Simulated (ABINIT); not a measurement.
**How slowly RPA converges: Sr2MgWO6 (Fm-3m)**

Wanted: RPA correlation energy of Sr2MgWO6 (Fm-3m), with cost.

Method: LDA and many-body steps on it, plane waves, in ABINIT 10.8.3.

Most raw output is cut from this account.

### Step 1. Set-up

It takes space group Fm-3m (No. 225, cubic). The conventional cell has a = 8.029 Å, b = 8.029 Å, c = 8.029 Å, α = 90.00°, β = 90.00°, γ = 90.00°. Nearest to Sr lie 12 O at 2.84 Å. Mg has 6 O at 2.07 Å nearest. W has 6 O at 1.95 Å nearest. Nearest to O lie 1 W at 1.95 Å and 1 Mg at 2.07 Å and 4 Sr at 2.84 Å. Farther neighbours and most contacts between anions are not listed.

The cell and positions are those that the Materials Project relaxed with its own functionals (PBE, PBE+U or r2SCAN), kept fixed. Spin-orbit coupling is left out unless a step names it.

### Step 2. Empty states on the mesh, 2×2×2 mesh, 468 bands

This step: ABINIT 10.8.3; DFT, LDA, plane waves, norm-conserving pseudopotentials.

The sums over transitions need many empty states on a uniform mesh; this step solves for them.

Input file run.abi:

```
acell 3*1.0 Angstrom
rprim 
  0.000000000000 4.014636000000 4.014636000000
  4.014636000000 0.000000000000 4.014636000000
  4.014636000000 4.014636000000 0.000000000000
ntypat 4
znucl 38 12 74 8
natom 10
typat 1 1 2 3 4 4 4 4 4 4
xred 
  0.250000000000 0.250000000000 0.250000000000
  0.750000000000 0.750000000000 0.750000000000
  0.500000000000 0.500000000000 0.500000000000
  0.000000000000 -0.000000000000 0.000000000000
  0.757321000000 0.242679000000 0.757321000000
  0.242679000000 0.242679000000 0.757321000000
  0.757321000000 0.757321000000 0.242679000000
  0.757321000000 0.242679000000 0.242679000000
  0.242679000000 0.757321000000 0.242679000000
  0.242679000000 0.757321000000 0.757321000000
pp_dirpath "pseudos"
pseudos "Sr.upf, Mg.upf, W.upf, O.upf"
ecut 38
ngkpt 2 2 2
nshiftk 1
shiftk 0 0 0
kptopt 1
chksymbreak 0
iscf -2
irdden 1
istwfk *1
nband 468
nbdbuf 42
tolwfr 1e-09
nstep 60
prtvol 0
indata_prefix "in"
outdata_prefix "out"
tmpdata_prefix "tmp"
```

Run with:

```sh
> OMP_NUM_THREADS=1 mpirun -n 4 abinit run.abi > log
```

It took 7.3 min on 4 MPI ranks of Arm Neoverse V1, shared host; peak memory 0.62 GiB.

This step gave:

```yaml
gap: 2.654 eV
k_of_the_valence_top: 0, 0, 0
k_of_the_conduction_bottom: 0.5, 0.5, 0
least_direct_gap: 2.731 eV
k_points_computed: 3
lowest_point_of_the_top_converged_band_above_the_valence_top: 109.6839 eV
```

On this mesh the gap is 2.654 eV.

The density comes from a self-consistent run that is not shown.

### Step 3. RPA energy: 2×2×2 mesh, 103 bands, screening to 43.5 eV

The RPA dielectric matrix is built and inverted for each q.

This step: RPA screening on LDA, plane waves, norm-conserving pseudopotentials.

run.abi: that of step 2 with these lines changed.

```diff
@@ -28,10 +28,15 @@
 chksymbreak 0
-iscf -2
-irdden 1
 istwfk *1
-nband 468
-nbdbuf 42
-tolwfr 1e-09
-nstep 60
-prtvol 0
+occopt 1
+irdwfk 1
+optdriver 3
+nband 103
+ecuteps 1.6
+inclvkb 2
+awtr 1
+symchi 1
+gwcalctyp 1
+nfreqre 0
+nfreqim 8
+gwrpacorr 1
 indata_prefix "in"
```

The job ended after 32 s (4 MPI ranks; peak memory 1.7 GiB).

This step gave:

| Property | Result |
| --- | --- |
| ε∞ with local fields, on this mesh, along the program's q direction | 5.184 |
| the same without local fields | 6.227 |
| plasma frequency | 29.20 eV |
| plane waves in the screening matrix | 65 |
| RPA correlation energy | -27.36 eV |

Local fields lower ε∞ by 17 %. On a Γ-centred mesh this coarse the value itself is usually too large, while a short band sum pulls it down.

### Step 4. RPA energy: 2×2×2 mesh, 176 bands, screening to 70.7 eV

run.abi: that of step 3 with these lines changed.

```diff
@@ -32,4 +32,4 @@
 optdriver 3
-nband 103
-ecuteps 1.6
+nband 176
+ecuteps 2.6
 inclvkb 2
```

Run time: 69 s. Hardware: 4 MPI ranks; peak memory 2.1 GiB.

This step gave:

* ε∞ with local fields, on this mesh, along the program's q direction: 5.183
* the same without local fields: 6.279
* plasma frequency: 29.20 eV
* plane waves in the screening matrix: 169
* RPA correlation energy: -51.0942 eV

### Step 5. RPA energy: 2×2×2 mesh, 290 bands, screening to 108.8 eV

run.abi: that of step 4 with these lines changed.

```diff
@@ -32,4 +32,4 @@
 optdriver 3
-nband 176
-ecuteps 2.6
+nband 290
+ecuteps 4
 inclvkb 2
```

Elapsed: 2.5 min, on 4 MPI ranks; peak memory 2.6 GiB; 9.9 min of CPU time.

Numbers from this step:

| Quantity | Value |
| --- | --- |
| ε∞ with local fields, on this mesh, along the program's q direction | 5.144 |
| the same without local fields | 6.293 |
| plasma frequency | 29.20 eV |
| plane waves in the screening matrix | 331 |
| RPA correlation energy | -70.9724 eV |

### Step 6. RPA energy: 2×2×2 mesh, 426 bands, screening to 144.2 eV

run.abi: that of step 5 with these lines changed.

```diff
@@ -32,4 +32,4 @@
 optdriver 3
-nband 290
-ecuteps 4
+nband 426
+ecuteps 5.3
 inclvkb 2
```

Wall time 5.5 min (4 MPI ranks); peak memory 3.8 GiB.

This step gave:

- ε∞ with local fields, on this mesh, along the program's q direction: 5.140
- the same without local fields: 6.296
- plasma frequency: 29.20 eV
- plane waves in the screening matrix: 531
- RPA correlation energy: -84.8795 eV

### Step 7. RPA energy: 2×2×2 mesh, 176 bands, screening to 136.1 eV, 4 frequencies

run.abi: that of step 6 with these lines changed.

```diff
@@ -32,4 +32,4 @@
 optdriver 3
-nband 426
-ecuteps 5.3
+nband 176
+ecuteps 5
 inclvkb 2
@@ -39,3 +39,3 @@
 nfreqre 0
-nfreqim 8
+nfreqim 4
 gwrpacorr 1
```

Elapsed: 91 s, on 4 MPI ranks; peak memory 2.6 GiB.

This step gave:

```yaml
eps_infinity_with_local_fields_on_this_mesh_along_the_program_s_q_direction: 5.125
the_same_without_local_fields: 6.279
plasma_frequency: 29.20 eV
plane_waves_in_the_screening_matrix: 459
rpa_correlation_energy: -60.9595 eV
```

### Step 8. The rungs together

Times are wall times on 4 MPI ranks of Arm Neoverse V1, shared host, good to a factor of about two.

```csv
bands,cutoff (eV),plane waves,frequencies,E_c (eV/atom),time
103,43.5,65,8,-2.736,32 s
176,70.7,169,8,-5.109,69 s
290,108.8,331,8,-7.097,2.5 min
426,144.2,531,8,-8.488,5.5 min
176,136.1,459,4,-6.096,91 s
```

### Step 9. Outcome

```json
{
 "2×2×2 mesh, 103 bands, screening to 43.5 eV": "-2.736 eV/atom",
 "2×2×2 mesh, 176 bands, screening to 70.7 eV": "-5.109 eV/atom",
 "2×2×2 mesh, 290 bands, screening to 108.8 eV": "-7.097 eV/atom",
 "2×2×2 mesh, 426 bands, screening to 144.2 eV": "-8.488 eV/atom",
 "limit by the two highest rungs": "-11.13 eV/atom"
}
```

In words: Rows off the diagonal of bands and cutoff are checks and stay out of the ladder. The energy is still falling: −1.391 eV/atom over the last rung. A line in cutoff^(−3/2) puts the limit near -11.13 eV/atom, 31 % beyond the top rung; the pair below gives -9.28, so the estimate is rough. The value holds the valence electrons of these pseudopotentials alone, on one mesh; differences between structures converge far faster than the total.

[Paths, hosts, dates, memory and timing lines, banners, echoed tables and standing remarks are left out of the program output.]

[Logs are printed without paths, hosts, clocks, repeated set-up lines and the standing remarks that a program may print on its own settings, such as how far it seeks lower states.]

[Runs of the session that timed out or met a known fault of the program may be left out.]

[Hosts, paths, dates, database ids (printed as entryN), source tags and the programs' standing remarks are cut or masked in the printed files.]

[G0W0 gaps are taken among the corrected bands and points alone; a level outside them can change the order at an edge.]

[Where the unnamed code stands beside ABINIT at settings called matched, ABINIT's density can come from a denser mesh and the files from another edition; pairs whose starting gaps differed by over 0.03 eV were left out, so agreement reads better than it is.]
